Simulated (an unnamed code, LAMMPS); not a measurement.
**What do other settings change for glassy Ca3Al2Si3O12 (120 atoms)?**

Density of this cell: 2.97 g/cm³. The cell holds 120 atoms: 12 Al, 18 Ca, 72 O and 18 Si. Cell: a = 11.471 Å, b = 11.471 Å, c = 11.471 Å, α = 90.0°, β = 90.0°, γ = 90.0°. 120 atoms (12 Al, 18 Ca, 72 O, 18 Si) placed at random at 2.84 g/cm³, melted at 4500 K for 20 ps at fixed volume with the Morse and Coulomb pair potential with partial charges (Pedone, Malavasi, Menziani, Cormack and Segre, J. Phys. Chem. B 110, 11780 (2006)). Quenched from 4500 K to 300 K at 10 K/ps and fixed volume, held 20 ps at zero pressure.

Geometry: as built.

Reference run: Kohn-Sham DFT, PBE, PAW (set soft_2), plane waves (unnamed code), cutoff 420 eV, Γ point, fixed occupations.

```
r.m.s. force component                           : 1.269 eV/Å
pressure                                         : 5.924 GPa
gap (highest filled to lowest empty level) : 3.469 eV
SCF cycles                                       : 9
time                                             : 3.9 s on 1 × NVIDIA H100 80GB HBM3 with 6 threads of AMD EPYC 7R13 (Zen 3), shared host
```

Q: Estimate how much each variant changes the results, and its time and memory.
- functional HSE06
- functional r2SCAN (500 eV)
- functional LDA
- functional PBE0
- functional PBEsol
- functional B3LYP

Each row is set against the plane-wave reference (Kohn-Sham DFT, PBE, PAW (set soft_2), plane waves; r.m.s. force component 1.27 eV/Å). Times are for 1 × NVIDIA H100 80GB HBM3 with 6 threads of AMD EPYC 7R13 (Zen 3), shared host. The reference's time includes grids, which some other runs skip.

| run | Δ force, r.m.s. (meV/Å) | share of r.m.s. force (%) | Δ pressure (GPa) | Δ gap (eV) | cycles | time | host memory (GiB) | planned on the GPU (GiB) |
| --- | --- | --- | --- | --- | --- | --- | --- | --- |
| reference | - | - | - | - | 9 | 3.9 s | 1.2 | 4.7 |
| functional HSE06 | 173 | 13.7 | -4.40 | 1.58 | 17 | 47 s | 4.8 | 5.3 |
| functional r2SCAN (500 eV) | 140 | 11.0 | -4.51 | 0.542 | 10 | 4.7 s | 1.5 | 5.5 |
| functional LDA | 139 | 11.0 | -8.23 | -0.178 | 10 | 3 s | 1.2 | 4.7 |
| functional PBE0 | 176 | 13.9 | -4.51 | 2.33 | 17 | 46 s | 4.8 | 5.3 |
| functional PBEsol | 42.2 | 3.33 | -3.59 | -0.0979 | 10 | 2.8 s | 1.2 | 4.7 |
| functional B3LYP | 174 | 13.7 | -2.37 | 1.94 | 17 | 43 s | 4.8 | 5.3 |

Among the changes of functional, dispersion, potentials or spin set against this reference, functional PBE0 moves the forces most, by 176 meV/Å r.m.s. (14 %). The gap changes by +1.58 eV with HSE06. 

[Logs are printed without paths, hosts, clocks, repeated set-up lines and the standing remarks that a program may print on its own settings, such as how far it seeks lower states.]

[Hosts, paths, dates, database ids (printed as entryN), source tags and the programs' standing remarks are cut or masked in the printed files.]
